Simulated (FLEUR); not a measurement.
**FeGe2: which magnetic order is lowest**

Aim: find out whether FeGe2 carries moments, and which collinear order costs least.

Program: FLEUR MaX-R8.1. Level of theory: PBE; all-electron FLAPW, Dirac cores, scalar-relativistic bands. Results are calculated unless marked as measured.

The experiments to compare with:

For FeGe2, tetragonal Al2Cu type (bulk crystal), “Frustration-induced diffusive scattering anomaly and dimension change in rm FeGe2” (2021, arxiv:2108.06882) quotes earlier work: moment (ordered moment per Fe atom, in the basal plane) 1.2 μB [literature value quoted in the introduction; measurement temperature not given, exact …].

## Step 1: Set-up

The structure is tetragonal, space group I4/mcm (No. 140). The conventional cell has a = 5.919 Å, b = 5.919 Å, c = 4.903 Å, α = 90.00°, β = 90.00°, γ = 90.00°. Nearest to Fe lie 2 Fe at 2.45 Å and 8 Ge at 2.55 Å. Ge has 4 Fe at 2.55 Å and 1 Ge at 2.59 Å nearest. Farther neighbours are not listed.

Structure file:

```xyz
6
Lattice="-2.9596 2.9596 2.4514 2.9596 -2.9596 2.4514 2.9596 2.9596 -2.4514" Properties=species:S:1:pos:R:3 pbc="T T T"
Fe    0.0000    0.0000    3.6771
Fe    0.0000    0.0000    1.2257
Ge    3.8764    0.9168    0.0000
Ge    0.9168    2.0427    0.0000
Ge    2.0427    0.9168    2.4514
Ge   -0.9168    2.0427    2.4514
```

The cell comes from a database of computed structures and need not be the stable phase.

## Step 2: Order 1, typed as ferro ++

The parallel start is the test of whether parallel moments hold.

inpgen writes inp.xml from crystal.txt; cutoffs, mixing, functional, smearing and local orbitals are then set in the file. The k list default-1 (kpts.xml, not shown) is a Γ-centred 10×10×10 mesh; where the ranks do not divide the number of points, some are split in two of half the weight.

Contents of inp.xml:

```
<?xml version="1.0" encoding="UTF-8" standalone="no"?>
<fleurInput fleurInputVersion="0.39">
   <comment>
      FeGe2
   </comment>
   <calculationSetup>
      <cutoffs Kmax="3.63" Gmax="10.9" GmaxXC="10.9" numbands="0"/>
      <scfLoop itmax="90" minDistance="0.00002" maxIterBroyd="15" imix="Anderson" alpha="0.05" precondParam="0.0" spinf="2.0" sdNocoIR="T"/>
      <coreElectrons ctail="T" frcor="F" kcrel="0" coretail_lmax="0"/>
      <xcFunctional name="pbe" relativisticCorrections="F"/>
      <magnetism jspins="2"/>
      <soc l_soc="F" theta="0.0" phi="0.0" spav="F"/>
      <expertModes spex="0" secvar="F"/>
      <geometryOptimization l_f="F" forcealpha="1.0" forcemix="BFGS" epsdisp="0.00001" epsforce="0.00001"/>
      <ldaU l_linMix="F" mixParam="0.05" spinf="1.0"/>
   </calculationSetup>
   <cell>
      <bzIntegration valenceElectrons="88.0" mode="hist" fermiSmearingEnergy="0.00183747">
         <kPointListSelection listName="default-1"/>
         <xi:include xmlns:xi="http://www.w3.org/2001/XInclude" href="kpts.xml"> </xi:include>
      </bzIntegration>
      <xi:include xmlns:xi="http://www.w3.org/2001/XInclude" href="sym.xml"> </xi:include>
      <bulkLattice scale="1.0">
         <bravaisMatrix>
            <row-1>   -5.5927513554663211     5.5927513554663211     4.6324803099200746</row-1>
            <row-2>    5.5927513554663211    -5.5927513554663211     4.6324803099200746</row-2>
            <row-3>    5.5927513554663211     5.5927513554663211    -4.6324803099200746</row-3>
         </bravaisMatrix>
      </bulkLattice>
   </cell>
   <atomSpecies>
      <species name="Iron (Fe) 2.800" element="Fe" atomicNumber="26">
         <mtSphere radius="2.26" gridPoints="747" logIncrement="0.016"/>
         <atomicCutoffs lmax="8" lnonsphr="6"/>
         <electronConfig flipSpins="F">
            <coreConfig>(1s1/2) (2s1/2) (2p1/2) (2p3/2)</coreConfig>
            <valenceConfig>(3s1/2) (3p1/2) (3p3/2) (4s1/2) (3d3/2) (3d5/2)</valenceConfig>
            <stateOccupation state="(3d3/2)" spinUp="1.4" spinDown="1.0"/>
            <stateOccupation state="(3d5/2)" spinUp="3.0" spinDown="0.6"/>
         </electronConfig>
         <energyParameters s="4" p="4" d="3" f="4"/>
         <lo type="SCLO" l="0" n="3" eDeriv="0"/>
         <lo type="SCLO" l="1" n="3" eDeriv="0"/>
      </species>
      <species name="Germanium (Ge)" element="Ge" atomicNumber="32">
         <mtSphere radius="2.44" gridPoints="807" logIncrement="0.015"/>
         <atomicCutoffs lmax="10" lnonsphr="8"/>
         <electronConfig flipSpins="F">
            <coreConfig>(1s1/2) (2s1/2) (2p1/2) (2p3/2) (3s1/2) (3p1/2) (3p3/2)</coreConfig>
            <valenceConfig>(4s1/2) (3d3/2) (3d5/2) (4p1/2) (4p3/2)</valenceConfig>
            <stateOccupation state="(4p1/2)" spinUp="0.333333" spinDown="0.333333"/>
            <stateOccupation state="(4p3/2)" spinUp="0.666667" spinDown="0.666667"/>
         </electronConfig>
         <energyParameters s="4" p="4" d="3" f="4"/>
      </species>
   </atomSpecies>
   <atomGroups>
      <atomGroup species="Iron (Fe) 2.800">
         <relPos label="                   1">-1.000/4.000 -1.000/4.000 .0000000000</relPos>
         <relPos label="                   2">1.000/4.000 1.000/4.000 .0000000000</relPos>
         <force calculate="T" relaxXYZ="TTT"/>
      </atomGroup>
      <atomGroup species="Germanium (Ge)">
         <relPos label="                   3">.1548926100 -.3451073900 -.1902147800</relPos>
         <relPos label="                   4">.3451073900 .1548926100 1.000/2.000</relPos>
         <relPos label="                   5">-.3451073900 -.1548926100 1.000/2.000</relPos>
         <relPos label="                   6">-.1548926100 .3451073900 .1902147800</relPos>
         <force calculate="T" relaxXYZ="TTT"/>
      </atomGroup>
   </atomGroups>
   <output dos="F" band="F" slice="F">
      <bandDOS minEnergy="-.5*Htr" maxEnergy="0.5*Htr" sigma="0.015" storeEVData="T"/>
      <plotting iplot="0" polar="F">
         <plot TwoD="T" vec1="  1.0  0.0  0.0" vec2="  0.0  1.0  0.0" vec3="  0.0  0.0  1.0" zero="  0.0  0.0  0.0" file="plot"/>
      </plotting>
      <moessbauerParams electricFieldGradient="F" isomerShift="F" coreHyperfine="F" valenceHyperfine="F"/>
   </output>
</fleurInput>
```

Contents of crystal.txt:

```
FeGe2
&input film=F cartesian=F /
-2.95955656360  2.95955656360  2.45140301000
2.95955656360  -2.95955656360  2.45140301000
2.95955656360  2.95955656360  -2.45140301000
1.8897261246
1.0 1.0 1.0

6
26 0.75000000000  0.75000000000  0.00000000000 : 2.800
26 0.25000000000  0.25000000000  0.00000000000 : 2.800
32 0.15489261000  0.65489261000  0.80978522000
32 0.34510739000  0.15489261000  0.50000000000
32 0.65489261000  0.84510739000  0.50000000000
32 0.84510739000  0.34510739000  0.19021478000

&kpt div1=10 div2=10 div3=10 gamma=T /
```

Run with:

```
$ OMP_NUM_THREADS=1 inpgen -f crystal.txt > inpgen.log  # inp.xml is then edited as shown
$ OMP_NUM_THREADS=1 mpirun -n 8 fleur_MPI > fleur.log
```

The log of the run:

```text
Welcome to FLEUR        (www.flapw.de)
      MaX-Release 8.1          (www.max-centre.eu)

 ========== k-point set info ==========
 Selected k-point list: default-1
 k-point list type: mesh
 0 x 0 x 0
 Number of k points: 104

 ------------Calculation Setup---------------------------
 Number of MPI-tasks      :            8
 Number of PE/node        :            8
 Number of OMP-threads    :            1
 k-points in parallel     :            8
 pe's per k-point         :            1
 No of k-point loops      :           13
 Eigenvalue solver        :       lapack
 Number of basis functions:          519
 Approximate size of matrices (H+S) per k-point:         0.004 GB
 --------------------------------------------------------
 Iteration:     1   Distance:      23.36969012 me/bohr^3
 Iteration:     2   Distance:      16.81062438 me/bohr^3
 Iteration:     3   Distance:      12.83067512 me/bohr^3
 Iteration:     4   Distance:      10.57280047 me/bohr^3
 Iteration:     5   Distance:       4.32929062 me/bohr^3
 Iteration:     6   Distance:       3.47430205 me/bohr^3
 Iteration:     7   Distance:       2.13416313 me/bohr^3
 Iteration:     8   Distance:       2.13654838 me/bohr^3
 Iteration:     9   Distance:       1.46316793 me/bohr^3
 Iteration:    10   Distance:       2.17883782 me/bohr^3
 Iteration:    11   Distance:       1.00354618 me/bohr^3
 Iteration:    12   Distance:       1.03554775 me/bohr^3
 Iteration:    13   Distance:       0.25902559 me/bohr^3
 Iteration:    14   Distance:       0.26090507 me/bohr^3
 Iteration:    15   Distance:       0.05211473 me/bohr^3
 Iteration:    16   Distance:       0.05204391 me/bohr^3
 Iteration:    17   Distance:       0.05107826 me/bohr^3
 Iteration:    18   Distance:       0.02828014 me/bohr^3
 Iteration:    19   Distance:       0.01870276 me/bohr^3
 Iteration:    20   Distance:       0.01230935 me/bohr^3
 Iteration:    21   Distance:       0.00611775 me/bohr^3
 Iteration:    22   Distance:       0.00663328 me/bohr^3
 Iteration:    23   Distance:       0.00487849 me/bohr^3
 Iteration:    24   Distance:       0.00077449 me/bohr^3
 Iteration:    25   Distance:       0.00030921 me/bohr^3
 Iteration:    26   Distance:       0.00028004 me/bohr^3
 Iteration:    27   Distance:       0.00005380 me/bohr^3
 Iteration:    28   Distance:       0.00005110 me/bohr^3
 Iteration:    29   Distance:       0.00001080 me/bohr^3

 ********************************************************************
 Run finished successfully
 Stop message:
   all done
 ********************************************************************

--- out.xml (last complete iteration) ---
<iteration numberForCurrentRun="   29" overallNumber="   29">
         <energyParameters units="Htr">
            <atomicEP atomType="1" spin="1" branch="4s" branchLowest="-2.84" branchHighest="1.99" value="0.1789385106"/>
            <atomicEP atomType="1" spin="1" branch="4p" branchLowest="-1.58" branchHighest="2.57" value="0.3080472706"/>
            <atomicEP atomType="1" spin="1" branch="3d" branchLowest="-9.99" branchHighest="0.44" value="0.2872559922"/>
            <atomicEP atomType="1" spin="1" branch="4f" branchLowest="-9.99" branchHighest="3.61" value="0.6184763615"/>
            <loAtomicEP atomType="1" spin="1" branch="3s" branchLowest="-29.50" branchHighest="-2.84" value="-2.8510034454"/>
            <loAtomicEP atomType="1" spin="1" branch="3p" branchLowest="-25.04" branchHighest="-1.58" value="-1.6051725770"/>
            <atomicEP atomType="2" spin="1" branch="4s" branchLowest="-5.66" branchHighest="0.70" value="0.0318418392"/>
            <atomicEP atomType="2" spin="1" branch="4p" branchLowest="-3.71" branchHighest="1.31" value="0.2689264479"/>
            <atomicEP atomType="2" spin="1" branch="3d" branchLowest="-9.99" branchHighest="-0.53" value="-0.5371202490"/>
            <atomicEP atomType="2" spin="1" branch="4f" branchLowest="-9.99" branchHighest="3.12" value="0.6456112862"/>
            <atomicEP atomType="1" spin="2" branch="4s" branchLowest="-2.78" branchHighest="2.03" value="0.1859643759"/>
            <atomicEP atomType="1" spin="2" branch="4p" branchLowest="-1.52" branchHighest="2.61" value="0.3123747067"/>
            <atomicEP atomType="1" spin="2" branch="3d" branchLowest="-9.99" branchHighest="0.50" value="0.3277092888"/>
            <atomicEP atomType="1" spin="2" branch="4f" branchLowest="-9.99" branchHighest="3.65" value="0.6207228133"/>
            <loAtomicEP atomType="1" spin="2" branch="3s" branchLowest="-29.47" branchHighest="-2.78" value="-2.7917194782"/>
            <loAtomicEP atomType="1" spin="2" branch="3p" branchLowest="-25.02" branchHighest="-1.52" value="-1.5473340300"/>
            <atomicEP atomType="2" spin="2" branch="4s" branchLowest="-5.66" branchHighest="0.70" value="0.0273564794"/>
            <atomicEP atomType="2" spin="2" branch="4p" branchLowest="-3.71" branchHighest="1.30" value="0.2634058829"/>
            <atomicEP atomType="2" spin="2" branch="3d" branchLowest="-9.99" branchHighest="-0.53" value="-0.5374569138"/>
            <atomicEP atomType="2" spin="2" branch="4f" branchLowest="-9.99" branchHighest="3.11" value="0.6394793283"/>
         </energyParameters>
         <bandgap value="0.0025833850" units="eV"/>
         <sumValenceSingleParticleEnergies value="-45.1180020356" units="Htr"/>
         <FermiEnergy value="0.3735945501" units="Htr"/>
         <valenceDensity>
            <mtCharges spin="1">
               <mtCharge atomType="1" total="8.1812726" s="1.1640542" p="3.1771689" d="3.8284361" f="0.0095634"/>
               <mtCharge atomType="2" total="6.3142664" s="0.6397819" p="0.6335940" d="5.0218793" f="0.0151232"/>
            </mtCharges>
            <mtCharges spin="2">
               <mtCharge atomType="1" total="6.7576362" s="1.1558180" p="3.1719589" d="2.4188146" f="0.0093332"/>
               <mtCharge atomType="2" total="6.3681888" s="0.6374376" p="0.6917957" d="5.0216125" f="0.0141826"/>
            </mtCharges>
            <spinDependentCharge spin="1" total="45.2776223" interstitial="3.6580114" mtSpheres="41.6196109"/>
            <spinDependentCharge spin="2" total="42.7223777" interstitial="3.7343503" mtSpheres="38.9880274"/>
            <totalCharge value="88.0000000000"/>
         </valenceDensity>
         <coreStates atomType="     1" atomicNumber=" 26" spin="1" kinEnergy="    574.7440712469" eigValSum="   -361.1467932569" lostElectrons=" 0.000000">
            <state n="1" l="0" j="0.5" energy="-256.5244101147" weight="1.0000000000"/>
            <state n="2" l="0" j="0.5" energy="-29.4988843210" weight="1.0000000000"/>
            <state n="2" l="1" j="0.5" energy="-25.3467922880" weight="1.0000000000"/>
            <state n="2" l="1" j="1.5" energy="-24.8883532666" weight="2.0000000000"/>
         </coreStates>
         <coreStates atomType="     1" atomicNumber=" 26" spin="2" kinEnergy="    575.0118294097" eigValSum="   -361.0612258101" lostElectrons=" 0.000000">
            <state n="1" l="0" j="0.5" energy="-256.5245026278" weight="1.0000000000"/>
            <state n="2" l="0" j="0.5" energy="-29.4727162769" weight="1.0000000000"/>
            <state n="2" l="1" j="0.5" energy="-25.3273436180" weight="1.0000000000"/>
            <state n="2" l="1" j="1.5" energy="-24.8683316436" weight="2.0000000000"/>
         </coreStates>
         <coreStates atomType="     2" atomicNumber=" 32" spin="1" kinEnergy="    993.1472870619" eigValSum="   -599.3642078886" lostElectrons=" 0.000134">
            <state n="1" l="0" j="0.5" energy="-402.1635659576" weight="1.0000000000"/>
            <state n="2" l="0" j="0.5" energy="-49.8614191218" weight="1.0000000000"/>
            <state n="2" l="1" j="0.5" energy="-44.2908098266" weight="1.0000000000"/>
            <state n="2" l="1" j="1.5" energy="-43.1195159396" weight="2.0000000000"/>
            <state n="3" l="0" j="0.5" energy="-5.6581634503" weight="1.0000000000"/>
            <state n="3" l="1" j="0.5" energy="-3.8218563310" weight="1.0000000000"/>
            <state n="3" l="1" j="1.5" energy="-3.6646806611" weight="2.0000000000"/>
         </coreStates>
         <coreStates atomType="     2" atomicNumber=" 32" spin="2" kinEnergy="    993.1468863203" eigValSum="   -599.3652690876" lostElectrons=" 0.000134">
            <state n="1" l="0" j="0.5" energy="-402.1636900982" weight="1.0000000000"/>
            <state n="2" l="0" j="0.5" energy="-49.8614507919" weight="1.0000000000"/>
            <state n="2" l="1" j="0.5" energy="-44.2909108302" weight="1.0000000000"/>
            <state n="2" l="1" j="1.5" energy="-43.1196127471" weight="2.0000000000"/>
            <state n="3" l="0" j="0.5" energy="-5.6582978645" weight="1.0000000000"/>
            <state n="3" l="1" j="0.5" energy="-3.8220137227" weight="1.0000000000"/>
            <state n="3" l="1" j="1.5" energy="-3.6648401430" weight="2.0000000000"/>
         </coreStates>
         <allElectronCharges>
            <spinDependentCharge spin="1" total="91.2776223" interstitial="3.6585254" mtSpheres="87.6190969"/>
            <spinDependentCharge spin="2" total="88.7223777" interstitial="3.7348666" mtSpheres="84.9875111"/>
            <totalCharge value="179.9999999609"/>
         </allElectronCharges>
         <magneticMomentsInMTSpheres units="muBohr">
            <globalMagMoment atomType="1" vec="0.00000   0.00000   1.42364"/>
            <localMagMoment atomType="1" vec="0.00000   0.00000   1.42364"/>
            <globalMagMoment atomType="2" vec="0.00000   0.00000  -0.05392"/>
            <localMagMoment atomType="2" vec="0.00000   0.00000  -0.05392"/>
         </magneticMomentsInMTSpheres>
         <moessbauerParams unitsHFF="kG" unitsIS="e/bohr^3" unitsEFG="Htr/bohr^2">
         </moessbauerParams>
         <totalEnergy value="   -10941.9314294212" units="Htr">
            <sumOfEigenvalues value="    -6284.4519480744">
               <coreElectrons value="-6239.3339460388"/>
               <valenceElectrons value="-45.1180020356"/>
            </sumOfEigenvalues>
            <densityCoulombPotentialIntegral value="-16878.4954646622"/>
            <densityEffectivePotentialIntegral value="-17438.9247943810"/>
            <chargeDenXCDenIntegral value="-431.0776931956"/>
            <FockExchangeEnergyValence value="0.0000000000"/>
            <FockExchangeEnergyCore value="0.0000000000"/>
            <atomTypeDependentContributions atomType="1">
               <electronNucleiInteractionDifferentMTs value="3041.3726252339"/>
               <MadelungTerm value="-20.0541052826"/>
            </atomTypeDependentContributions>
            <atomTypeDependentContributions atomType="2">
               <electronNucleiInteractionDifferentMTs value="10109.7639625018"/>
               <MadelungTerm value="-54.8881571828"/>
            </atomTypeDependentContributions>
            <tkbTimesEntropy value="0.0009278892"/>
            <freeEnergy value="-10941.9323573104"/>
            <extrapolationTo0K value="-10941.9318933658"/>
         </totalEnergy>
         <densityConvergence units="me/bohr^3">
            <chargeDensity spin="1" distance="0.0000025040"/>
            <chargeDensity spin="2" distance="0.0000098590"/>
            <overallChargeDensity distance="0.0000107990"/>
            <spinDensity distance="0.0000095038"/>
         </densityConvergence>
      </iteration>
```

Elapsed: 1.7 min, on 8 MPI ranks of Arm Neoverse V2, shared host; peak memory 0.61 GiB; 14 min of CPU time.

Spin moment in the muffin-tin sphere by atom:

```tsv
atom	spin moment in the muffin-tin sphere (μB)
Fe1	1.42
Fe2	1.42
Ge3	-0.05
Ge4	-0.05
Ge5	-0.05
Ge6	-0.05
```

This step gave:

```yaml
free_energy: -297745.1477 eV
program_s_band_gap_on_this_mesh_in_a_metal_only_a_level_spacing: 0.002583 eV
magnetization: 2.555 μB
final_state: ferromagnetic, with opposed induced moments
```

After 29 cycles the largest moment stands at 1.42 μB.

(Part 1 of 3 ends here.)

[Logs and program files are shortened in this print: banners, set-up blocks, solver, clock and traceback lines can be left out without a mark of their own.]

[Logs are printed without paths, hosts, clocks, repeated set-up lines and the standing remarks that a program may print on its own settings, such as how far it seeks lower states.]

[Hosts, paths, dates, database ids (printed as entryN), source tags and the programs' standing remarks are cut or masked in the printed files.]

[Where a cell is said to come from a database of computed structures, the database is the Materials Project.]
